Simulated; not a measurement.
# Cu (Fm-3m) as a conductor: channels at the Fermi level

Aim: how many channels does Cu (Fm-3m) offer at the Fermi level, and how does that depend on direction?

Program: an electronic-structure code. Level of theory: plane-wave DFT, PBE, PAW files; ballistic transport by layer matching (Landauer), zero bias. Results are calculated unless marked as measured.

**1. The starting structure**

The structure is cubic, space group Fm-3m (No. 225). Conventional cell: a = 3.615 Å, b = 3.615 Å, c = 3.615 Å, α = 90.00°, β = 90.00°, γ = 90.00°. Nearest to Cu lie 12 Cu at 2.56 Å.

**2. Ground state**

A single point of the primitive cell comes first: the pressure and the density of states show where the cell and the Fermi level stand, and the states by energy give velocity sums over the whole Fermi surface.

File input.yaml:

```yaml
crystal:
  lattice:
    - [0.0, 1.80748, 1.80748]
    - [1.80748, 0.0, 1.80748]
    - [1.80748, 1.80748, 0.0]
  atoms:
    - { symbol: Cu, position: [0.0, 0.0, 0.0] }
hamiltonian:
  xc: pbe
scf:
  occupations: { method: fermi_dirac, width: 0.1 }
kpoints:
  mp_grid: { grid: [19, 19, 19] }
output:
  states_by_energy: { minimum_broadening: 0.025 }
  dos: { projected: false, e_range: [-8, 6], de: 0.05 }
  forces: true
  stress: true
```

Run with:

```sh
> dft run input.yaml --threads 8 --pin off --max-ram 15360MiB --backend cpu --events-out ev --progress --plain --runs-dir out
```

Numbers of over 12 decimals in the logs are rounded to 6 here.

The log of the run:

```text
Engine: dft, x86_64-unknown-linux-gnu
Pseudopotentials: kind: paw
Pseudopotential: Cu, paw, valence charge 19, recommended cutoff 420 eV (normal), Cu.paw
Functional definition: PBE
  parameter kappa = 0.804
  parameter beta = 0.066725
  exchange = pbe_x(kappa = kappa, mu = beta*pi^2/3)
  correlation = pbe_c(beta = beta)
Crystal: 1 atoms, lattice volume = 11.810 Å³
Basis set: ecut = 420 eV, 259 PW (Γ), exchange–correlation on 36×36×36 points (8 copies of the dense FFT grid, shifted against one another)
Bands: 14, of which v1, the nominal top of the filled ones, is band 10 counted from 1 (9 counted from 0)
Symmetry: 48 space group operations
Space group: Fm-3m (ITA 225), of the structure as read, at distance tolerance 2.3e-5 Å
k-points: 220 of 6859
Non-local potential: Cu, projectors of the file, l = 0: 3, l = 1: 2, l = 2: 3, l = 3: 1
PAW form: soft (Blöchl's): semilocal exchange-correlation on the pseudo side does not see the compensation charge
PAW one-centre angular grid: Cu, 590 points (default); XC on 64 Gauss nodes
Initial density: superposition of atomic densities (neutral atoms: chi_scale 0, normalization atom), corrected by the library's trained network
Initial wavefunctions: pseudopotential atomic-orbital guess
Functional: x = pbe(κ = 0.804, μ = 0.219515), c = pbe(β = 0.066725)
SCF iter   1: F=—  HF=-6625.177527 eV  |F-HF|=—  |Δ(HF+E_count)|=         —  Δρ=7.06e-4  dr2=1.09e-5  ethr=1.77e-3  ⟨swp⟩=5.3  Hψ=15351  notcnv=0
preconditioner: auto → none  [metal: Δε(μ)=0.019 eV  Ē_g=17.015 eV  σ=0.100 eV  W_gap=0.05  n_scr=0 (ndim 8)  ℏωp=35.8 eV  f_vac=0.000  D(μ)=0.34/eV (n_scr^D=0)]
SCF iter   2: F=—  HF=-6625.177652 eV  |F-HF|=—  |Δ(HF+E_count)|=   1.25e-4  Δρ=3.71e-4  dr2=3.59e-6  ethr=5.72e-8  ⟨swp⟩=3.1  Hψ=8067  notcnv=0
SCF iter   3: F=—  HF=-6625.177664 eV  |F-HF|=—  |Δ(HF+E_count)|=   1.17e-5  Δρ=1.57e-4  dr2=5.66e-7  ethr=1.89e-8  ⟨swp⟩=2.1  Hψ=4125  notcnv=0
iter 4 did not close the SCF: its close was put off for the readings that it lacked (scf_convergence_deferred on its scf_iter line)
SCF iter   4: F=-6625.177666 eV  HF=-6625.177666 eV  |F-HF|=2.27e-9  |Δ(HF+E_count)|=   2.48e-6  Δρ=9.13e-6  dr2=3.90e-9  ethr=2.98e-9  ⟨swp⟩=2.0  Hψ=4165  notcnv=0
iter 5 did not close the SCF: its close was put off for the readings that it lacked (scf_convergence_deferred on its scf_iter line)
SCF iter   5: F=-6625.177666 eV  HF=-6625.177666 eV  |F-HF|=6.33e-10  |Δ(HF+E_count)|=   2.60e-9  Δρ=1.63e-6  dr2=5.17e-11  ethr=2.05e-11  ⟨swp⟩=2.3  Hψ=3928  notcnv=0
SCF iter   6: F=-6625.177666 eV  HF=-6625.177666 eV  |F-HF|=3.64e-12  |Δ(HF+E_count)|=  9.09e-12  Δρ=8.28e-8  dr2=4.49e-13  ethr=1.00e-12  ⟨swp⟩=1.3  Hψ=9494  notcnv=0
SCF 1 converged in 6 iterations: F = -6625.177666 eV  dr2 = 4.49e-13
  greatest PAW one-centre occupation: 1.000 electrons in one spin orbital (limit 2), on the Cu atom at site 0 (counted from 0), in its partial waves of l = 0
NSCF: frozen V_eff on 8 k-points
SCF converged after 6 iterations
Free energy (F): -6625.177666 eV
Harris-Foulkes:  -6625.177666 eV  (|F-HF|=3.64e-12)
Internal energy: -6625.166701 eV  (E = F + TS)
E sigma→0 (E₀):  -6625.172183 eV
Entropy (-TS):   -0.010965 eV (-10.965 meV/atom)
Fermi energy:    16.811198 eV
--- Per-component energies (eV) ---
  E_band       = -359.421587
  E_kinetic    = 299.937676
  E_local      = -4050.084317  (includes V_loc(G=0)·N_el)
  E_nonlocal   = 389.680545
  E_hartree    = 1784.120943
  E_xc         = -89.597794
  E_vxc        = -115.627488  (∫ρ·V_xc dr)
  E_paw        = -1662.733876  (= ΣΔE_a)
  E_vpaw       = -451.570232  (= ΣTr[D̂ρ^β])
  E_aug_tail   = 0.000295  (compensation charges beyond the density's cutoff)
  E_ewald      = -3296.490172
  E_smearing   = -0.010965  (= −TS)
  E_closure    = 0.000000  (closes the sum)
  Σ components = -6625.177666   (vs F -6625.177666, Δ=0.00e0)
--- Forces (eV/Å), atoms counted from 1 ---
  atom   1  Cu    -0.00000000     0.00000000    -0.00000000
  max |Σ_I F_I| component: 7.81e-32 eV/Å
--- Stress (GPa, compression-positive) ---
        1.752328       0.000000       0.000000
       -0.000000       1.752328       0.000000
        0.000000      -0.000000       1.752328
  P = ⅓ Tr σ = 1.7523 GPa (17.523 kbar)
--- Band table (eV; the first three rows and the last of 220) ---
  k-point 0: bands = [... 6 lower, 13.7614, 13.7614, 14.5944, 14.5944, 39.3756, 41.8746, 41.8746, 41.8746]
  k-point 1: bands = [... 6 lower, 13.7810, 13.7810, 14.5866, 14.5866, 38.7887, 40.6165, 41.5427, 41.5427]
  k-point 2: bands = [... 6 lower, 13.8325, 13.8325, 14.5699, 14.5699, 36.5333, 40.0518, 40.9150, 40.9150]
  k-point 219: bands = [... 6 lower, 13.3422, 14.5562, 15.3004, 22.6266, 22.8283, 25.1172, 26.0575, 43.6633]
```

The job ended after 18 s (8 threads of AMD EPYC 9R45, shared host; peak memory 1.2 GiB; 2.2 min of CPU time).

Numbers from this step:

```yaml
free_energy: -6625.1777 eV
energy_at_zero_smearing: -6625.1722 eV
fermi_energy: 16.81 eV
pressure: 1.752 GPa
```

The density of states has structure finer than the step of the table below, so its rows give means over 0.25 eV, whole bins alone (the curve runs from -8 to 6 eV). Peaks (eV: height): -4.150: 2.51, -2.900: 4.94, -2.300: 3.84, -1.650: 6.43.

Cut short of the highest computed levels, where the bands run out. The density of states by energy, zero at the Fermi level; means over each step:

energy (eV), density of states (states/eV a cell) and a bar:
```
    -7.75       0.11 
    -7.50       0.12 
    -7.25       0.13 
    -7.00       0.15 
    -6.75       0.16 
    -6.50       0.18 
    -6.25       0.20 #
    -6.00       0.23 #
    -5.75       0.27 #
    -5.50       0.35 ##
    -5.25       0.50 ###
    -5.00       0.85 #####
    -4.75       1.19 #######
    -4.50       1.38 ########
    -4.25       2.16 #############
    -4.00       2.06 #############
    -3.75       2.13 #############
    -3.50       2.60 ################
    -3.25       3.31 #####################
    -3.00       4.08 ##########################
    -2.75       3.24 ####################
    -2.50       2.86 ##################
    -2.25       3.60 #######################
    -2.00       3.18 ####################
    -1.75       4.73 ##############################
    -1.50       1.86 ###########
    -1.25       0.42 ##
    -1.00       0.37 ##
    -0.75       0.36 ##
    -0.50       0.33 #
    -0.25       0.32 #
     0.00       0.31 #
     0.25       0.29 #
     0.50       0.28 #
     0.75       0.28 #
     1.00       0.28 #
     1.25       0.27 #
     1.50       0.26 #
     1.75       0.25 #
     2.00       0.24 #
     2.25       0.23 #
     2.50       0.22 #
     2.75       0.20 #
     3.00       0.18 
     3.25       0.17 
     3.50       0.16 
     3.75       0.17 
     4.00       0.26 #
     4.25       0.29 #
     4.50       0.26 #
     4.75       0.28 #
     5.00       0.26 #
     5.25       0.28 #
     5.50       0.31 #
     5.75       0.27 #
```

The pressure of 1.8 GPa shows that this functional would expand the cell, by an amount that the stiffness sets; the lattice is kept as given.

**3. Current along the normal of (100)**

The cell is set up so that its first two vectors span the (100) plane. A perfect crystal passes every channel, so the count of right-moving states at the Fermi level is the result. The mesh across the current, 32×32, is finer than the density's, because channels open and close sharply across the zone. Energies from -0.27 to 0.27 eV in steps of 0.036 eV cover the slope of the Fermi function at 300 K, so the program can form a conductance.

System of this step: Cu. Symmetry: Fm-3m, No. 225, cubic system. The conventional cell has a = 3.615 Å, b = 3.615 Å, c = 3.615 Å, α = 90.00°, β = 90.00°, γ = 90.00°. Nearest to Cu lie 12 Cu at 2.56 Å. built on the (1 0 0) plane.

File input.yaml:

```yaml
crystal:
  lattice:
    - [2.5561627297, 0.0, 0.0]
    - [0.0, 2.5561627297, 0.0]
    - [0.0, 0.0, 3.61496]
  atoms:
    - { symbol: Cu, position: [0.0, 0.0, 0.0] }
    - { symbol: Cu, position: [0.5, 0.5, 0.5] }
hamiltonian:
  xc: pbe
scf:
  occupations: { method: fermi_dirac, width: 0.1 }
kpoints:
  mp_grid: { grid: [15, 15, 11] }
output:
  transmission:
    leads: [[0, 0]]
    kmesh: [32, 32]
    e_range: [-0.27, 0.27]
    de: 0.036
```

The log of the run:

```text
[...]
Crystal: 2 atoms, lattice volume = 23.620 Å³
Basis set: ecut = 420 eV, 481 PW (Γ)
Bands: 23, of which v1, the nominal top of the filled ones, is band 19 counted from 1 (18 counted from 0)
Symmetry: 32 space group operations
[...]
k-points: 216 of 2475
[...]
SCF iter   1: F=—  HF=-13250.356391 eV  |F-HF|=—  |Δ(HF+E_count)|=         —  Δρ=7.11e-4  dr2=2.35e-5  ethr=1.77e-3  ⟨swp⟩=5.0  Hψ=18083  notcnv=0
[...]
SCF iter   6: F=-13250.356766 eV  HF=-13250.356766 eV  |F-HF|=3.64e-12  |Δ(HF+E_count)|=   1.28e-9  Δρ=2.06e-7  dr2=3.90e-12  ethr=1.03e-12  ⟨swp⟩=1.2  Hψ=15337  notcnv=0
SCF 1 converged in 6 iterations: F = -13250.356766 eV  dr2 = 3.90e-12
[...]
transmission: 80 of 765 steps passed
transmission: 155 of 765 steps passed
[...]
transmission: 765 of 765 steps passed
SCF converged after 6 iterations
Free energy (F): -13250.356766 eV
[...]
Internal energy: -13250.336685 eV  (E = F + TS)
E sigma→0 (E₀):  -13250.346726 eV
Entropy (-TS):   -0.020081 eV (-10.040 meV/atom)
Fermi energy:    16.827167 eV
[...]
--- Band table (eV; the first three rows and the last of 216) ---
  k-point 0: bands = [... 15 lower, 14.5959, 15.1529, 15.3166, 15.3166, 18.2156, 23.8721, 29.7889, 29.7889]
  k-point 1: bands = [... 15 lower, 14.6066, 15.1413, 15.2747, 15.2747, 17.6181, 24.6681, 29.9365, 29.9365]
  k-point 2: bands = [... 15 lower, 14.6389, 15.1077, 15.1559, 15.1559, 16.4143, 26.4864, 30.3712, 30.3712]
  k-point 215: bands = [... 15 lower, 14.5724, 15.2920, 15.2924, 21.7052, 22.3950, 22.8506, 23.6673, 25.0370]
--- Transmission ---
  basis      : 61 plane waves across, 5 finite elements along
  points     : 153, standing for a mesh of 32 x 32
  filling    : by the input's occupations and mesh, since the crystals that have channels conduct as metals do. If one of these is a semiconductor, that mesh has misplaced its level
  energies   : 16 from -0.270000 to 0.270000 eV about the Fermi level, 0.036000 eV apart; the leads are filled to 0.000000 eV, and channels, transmission and decay are at 0.018000 eV
  crystal 0  : Cu2, at the sites [0, 0], period 3.6150 Å: whole cells are its period
    offset         : up to 0.0000 Å between an atom of the period and one for which it stands
    filled         : 33.7 meV over the level at which it is neutral
    channels       : 9.228516e-1 a spin
    conductance    : 1.0950e15 S/m² at 300 K; may be off by some 0.0 % by where its bands' edges are placed, 2.6 % from the k-mesh, 0.7 % from the distance to neutral
    slowest decay  : 0.0253 /Å at (0.4688, 0.3438)
```

Run time: 5.9 s. Hardware: 8 threads; peak memory 0.46 GiB.

This step gave:

```
free energy                                : -13250.3568 eV
energy at zero smearing                    : -13250.3467 eV
Fermi energy                               : 16.83 eV
cell area                                  : 6.534 Å²
ballistic conductance of the lead          : 1.10e15 S/m²
estimated errors of the lead's conductance : 0, 2.6, 0.7 % (band edges, k-mesh, distance from neutral)
lead conductance per cell                  : 0.9234 G₀
```

Per spin. The open channels, zone mean, lead by energy, zero at the Fermi level:

| energy (eV) | open channels, zone mean, lead |
| --- | --- |
| -0.270 | 0.892 |
| -0.234 | 0.884 |
| -0.198 | 0.892 |
| -0.162 | 0.892 |
| -0.126 | 0.907 |
| -0.090 | 0.907 |
| -0.054 | 0.915 |
| -0.018 | 0.923 |
| 0.018 | 0.923 |
| 0.054 | 0.938 |
| 0.090 | 0.938 |
| 0.126 | 0.935 |
| 0.162 | 0.919 |
| 0.198 | 0.919 |
| 0.234 | 0.927 |
| 0.270 | 0.935 |

Open channels over k1 and k2. At -0.0180 eV from the Fermi level (the log's summary may quote the solved energy on the other side of it).

Values, 12 rows by 16 columns, each cell a mean:
```
0.00 0.44 0.63 1.00 1.00 1.00 1.00 1.00 1.00 1.00 1.00 1.00 1.00 0.81 0.62 0.12
0.06 1.00 1.00 1.00 1.00 1.00 1.00 1.00 1.00 1.00 1.00 1.00 1.00 1.00 1.00 0.56
0.50 1.00 1.00 1.00 1.00 1.00 1.00 1.00 1.00 1.00 1.00 1.00 1.00 1.00 1.00 1.00
1.13 1.00 1.00 1.00 1.00 1.00 1.00 1.00 1.00 1.00 1.00 1.00 1.00 1.00 1.00 1.00
1.00 1.00 1.00 1.00 1.00 1.00 1.00 1.00 1.00 1.00 1.00 1.00 1.00 1.00 1.00 1.00
0.50 1.00 1.00 1.00 1.00 1.00 1.00 1.00 1.00 1.00 1.00 1.00 1.00 1.00 1.00 1.00
0.50 1.00 1.00 1.00 1.00 1.00 1.00 1.00 1.00 1.00 1.00 1.00 1.00 1.00 1.00 1.00
1.38 1.00 1.00 1.00 1.00 1.00 1.00 1.00 1.00 1.00 1.00 1.00 1.00 1.00 1.00 1.00
0.75 1.00 1.00 1.00 1.00 1.00 1.00 1.00 1.00 1.00 1.00 1.00 1.00 1.00 1.00 1.00
0.38 1.00 1.00 1.00 1.00 1.00 1.00 1.00 1.00 1.00 1.00 1.00 1.00 1.00 1.00 0.88
0.00 0.94 1.00 1.00 1.00 1.00 1.00 1.00 1.00 1.00 1.00 1.00 1.00 1.00 1.00 0.44
0.00 0.12 0.25 0.62 0.63 1.38 1.00 0.62 0.62 0.62 1.38 1.00 0.62 0.44 0.25 0.00
```
Columns: k1 (b1) from -0.5 to 0.469; rows upwards: k2 (b2) from -0.5 to 0.469.

K parallel (0, 0); listed up to 1.5 Å⁻¹. The Im kz of the slowest decaying states by energy, zero at the Fermi level:

| energy (eV) | decay 1 (Å⁻¹) | decay 2 (Å⁻¹) | decay 3 (Å⁻¹) | decay 4 (Å⁻¹) |
| --- | --- | --- | --- | --- |
| -0.270 | 0.714 | 1.16 | 1.20 | 1.34 |
| -0.234 | 0.721 | 1.17 | 1.20 | 1.35 |
| -0.198 | 0.728 | 1.18 | 1.21 | 1.36 |
| -0.162 | 0.734 | 1.19 | 1.21 | 1.37 |
| -0.126 | 0.741 | 1.20 | 1.22 | 1.38 |
| -0.090 | 0.747 | 1.21 | 1.22 | 1.39 |
| -0.054 | 0.753 | 1.22 | 1.23 | 1.40 |
| -0.018 | 0.759 | 1.23 | 1.23 | 1.41 |
| 0.018 | 0.765 | 1.23 | 1.24 | 1.42 |
| 0.054 | 0.770 | 1.24 | 1.26 | 1.43 |
| 0.090 | 0.776 | 1.24 | 1.27 | 1.44 |
| 0.126 | 0.781 | 1.25 | 1.28 | 1.45 |
| 0.162 | 0.786 | 1.25 | 1.29 | 1.46 |
| 0.198 | 0.792 | 1.26 | 1.30 | 1.46 |
| 0.234 | 0.797 | 1.26 | 1.32 | 1.47 |
| 0.270 | 0.801 | 1.27 | 1.33 | 1.48 |

The program's largest error estimate for it is 2.6 %, from the k-mesh.

By hand: G/A = G0 N/A = 7.748×10⁻⁵ S × 0.9234 / 6.534×10⁻²⁰ m² = 1.09×10¹⁵ S/m², with N the thermal mean of the channels per spin.

**4. Current along the normal of (110)**

The cell is set up so that its first two vectors span the (110) plane. A perfect crystal passes every channel, so the count of right-moving states at the Fermi level is the result.

System of this step: Cu. It takes space group Fm-3m (No. 225, cubic). The conventional cell has a = 3.615 Å, b = 3.615 Å, c = 3.615 Å, α = 90.00°, β = 90.00°, γ = 90.00°. Nearest to Cu lie 12 Cu at 2.56 Å. built on the (1 1 0) plane.

File input.yaml:

```yaml
crystal:
  lattice:
    - [2.5561627297, 0.0, 0.0]
    - [0.0, 3.61496, 0.0]
    - [0.0, 0.0, 5.1123254594]
  atoms:
    - { symbol: Cu, position: [0.0, 0.0, 0.0] }
    - { symbol: Cu, position: [0.5, 0.5, 0.25] }
    - { symbol: Cu, position: [0.0, 0.0, 0.5] }
    - { symbol: Cu, position: [0.5, 0.5, 0.75] }
hamiltonian:
  xc: pbe
scf:
  occupations: { method: fermi_dirac, width: 0.1 }
kpoints:
  mp_grid: { grid: [15, 11, 8] }
output:
  transmission:
    leads: [[0, 0]]
    kmesh: [32, 24]
    e_range: [-0.27, 0.27]
    de: 0.036
```

The log of the run:

```text
[...]
Crystal: 4 atoms, lattice volume = 47.240 Å³
Basis set: ecut = 420 eV, 925 PW (Γ)
Bands: 46, of which v1, the nominal top of the filled ones, is band 38 counted from 1 (37 counted from 0)
Symmetry: 32 space group operations
[...]
k-points: 240 of 1320
[...]
SCF iter   1: F=—  HF=-26500.712055 eV  |F-HF|=—  |Δ(HF+E_count)|=         —  Δρ=8.03e-4  dr2=8.28e-5  ethr=1.77e-3  ⟨swp⟩=5.2  Hψ=34599  notcnv=0  defer=256
[...]
SCF iter   6: F=-26500.712570 eV  HF=-26500.712570 eV  |F-HF|=1.03e-9  |Δ(HF+E_count)|=   1.78e-8  Δρ=3.86e-6  dr2=4.57e-9  ethr=1.29e-10  ⟨swp⟩=4.5  Hψ=30218  notcnv=0
SCF 1 converged in 6 iterations: F = -26500.712570 eV  dr2 = 4.57e-9
[...]
transmission: 161 of 1547 steps passed
transmission: 315 of 1547 steps passed
[...]
transmission: 1547 of 1547 steps passed
SCF converged after 6 iterations
Free energy (F): -26500.712570 eV
[...]
Internal energy: -26500.669869 eV  (E = F + TS)
E sigma→0 (E₀):  -26500.691220 eV
Entropy (-TS):   -0.042700 eV (-10.675 meV/atom)
Fermi energy:    16.802149 eV
[...]
--- Band table (eV; the first three rows and the last of 240) ---
  k-point 0: bands = [... 34 lower, 15.1553, 15.3169, 15.3199, 16.4802, 16.4802, 18.2155, 23.8730, 26.4552, ... 4 higher]
  k-point 1: bands = [... 34 lower, 15.1220, 15.1595, 15.3042, 15.7748, 17.5201, 18.4735, 23.9068, 24.9505, ... 4 higher]
  k-point 2: bands = [... 34 lower, 14.8858, 15.0284, 15.2664, 15.3058, 18.9101, 19.1288, 23.5495, 24.0103, ... 4 higher]
  k-point 239: bands = [... 34 lower, 15.1067, 15.1067, 18.3902, 18.3902, 18.9096, 18.9096, 21.0540, 21.0540, ... 4 higher]
--- Transmission ---
  basis      : 85 plane waves across, 7 finite elements along
  points     : 221, standing for a mesh of 32 x 24
[...]
crystal 0  : Cu4, at the sites [0, 0], period 5.1123 Å: whole cells are its period
[...]
filled         : 9.9 meV over the level at which it is neutral
    channels       : 1.365885e0 a spin
[...]
slowest decay  : 0.0985 /Å at (0.0625, 0.4167)
```

Wall time 25 s (8 threads); peak memory 0.72 GiB; 2.8 min of CPU time.

This step gave:

```
free energy                                : -26500.7126 eV
energy at zero smearing                    : -26500.6912 eV
Fermi energy                               : 16.80 eV
cell area                                  : 9.240 Å²
ballistic conductance of the lead          : 1.14e15 S/m²
estimated errors of the lead's conductance : 0, 3, 0.1 % (band edges, k-mesh, distance from neutral)
lead conductance per cell                  : 1.365 G₀
```

Per spin. Open channels, zone mean, lead against energy, zero at the Fermi level:

| energy (eV) | open channels, zone mean, lead |
| --- | --- |
| -0.270 | 1.34 |
| -0.234 | 1.34 |
| -0.198 | 1.34 |
| -0.162 | 1.36 |
| -0.126 | 1.36 |
| -0.090 | 1.35 |
| -0.054 | 1.35 |
| -0.018 | 1.37 |
| 0.018 | 1.37 |
| 0.054 | 1.38 |
| 0.090 | 1.39 |
| 0.126 | 1.40 |
| 0.162 | 1.43 |
| 0.198 | 1.40 |
| 0.234 | 1.40 |
| 0.270 | 1.41 |

Open channels over k1 and k2. At -0.0180 eV from the Fermi level (the log's summary may quote the solved energy on the other side of it).

Ten even steps from '0' (0.00) to '9' (2.00):
```
99999999999990000000999999999999
99999999999999000009999999999999
99955999999999999999999999995599
99555555999999999999999995555559
99555555559999999999999555555559
95555555555999999999995555555555
95555555555559999999555555555555
95555555555555599955555555555555
95555555555555555555555555555555
95555555555555555555555555555555
95555555555555555555555555555555
95555555555555555555555555555555
95555555555555555555555555555555
95555555555555555555555555555555
95555555555555555555555555555555
95555555555555599955555555555555
95555555555559999999555555555555
95555555555999999999995555555555
99555555559999999999999555555559
99555555999999999999999995555559
99955999999999999999999999995599
99999999999999000009999999999999
99999999999990000000999999999999
99999999999990000000999999999999
```
Columns: k1 (b1) from -0.5 to 0.469; rows upwards: k2 (b2) from -0.5 to 0.458.

K parallel (0, 0); listed up to 1.5 Å⁻¹. The Im kz of the slowest decaying states by energy, zero at the Fermi level:

| energy (eV) | decay 1 (Å⁻¹) | decay 2 (Å⁻¹) | decay 3 (Å⁻¹) | decay 4 (Å⁻¹) |
| --- | --- | --- | --- | --- |
| -0.270 | 0.275 | 0.768 | 0.853 | 1.08 |
| -0.234 | 0.276 | 0.774 | 0.857 | 1.09 |
| -0.198 | 0.276 | 0.780 | 0.860 | 1.09 |
| -0.162 | 0.276 | 0.785 | 0.863 | 1.10 |
| -0.126 | 0.275 | 0.791 | 0.867 | 1.10 |
| -0.090 | 0.275 | 0.796 | 0.870 | 1.11 |
| -0.054 | 0.275 | 0.802 | 0.873 | 1.11 |
| -0.018 | 0.274 | 0.807 | 0.876 | 1.12 |
| 0.018 | 0.273 | 0.812 | 0.880 | 1.12 |
| 0.054 | 0.272 | 0.817 | 0.883 | 1.13 |
| 0.090 | 0.271 | 0.822 | 0.886 | 1.13 |
| 0.126 | 0.269 | 0.826 | 0.889 | 1.14 |
| 0.162 | 0.268 | 0.831 | 0.892 | 1.14 |
| 0.198 | 0.266 | 0.835 | 0.895 | 1.14 |
| 0.234 | 0.264 | 0.839 | 0.898 | 1.15 |
| 0.270 | 0.262 | 0.844 | 0.900 | 1.15 |

The ballistic conductance of the lead is 1.1e15 S/m², 4.6 % over the 1.1e15 S/m² of the last finished run, no more than the error estimates, leads' steps apart, of 2.6 and 3 % together.

(Part 1 of 3 ends here.)

[Logs are printed without paths, hosts, clocks, repeated set-up lines and the standing remarks that a program may print on its own settings, such as how far it seeks lower states.]

[Hosts, paths, dates, database ids (printed as entryN), source tags and the programs' standing remarks are cut or masked in the printed files.]
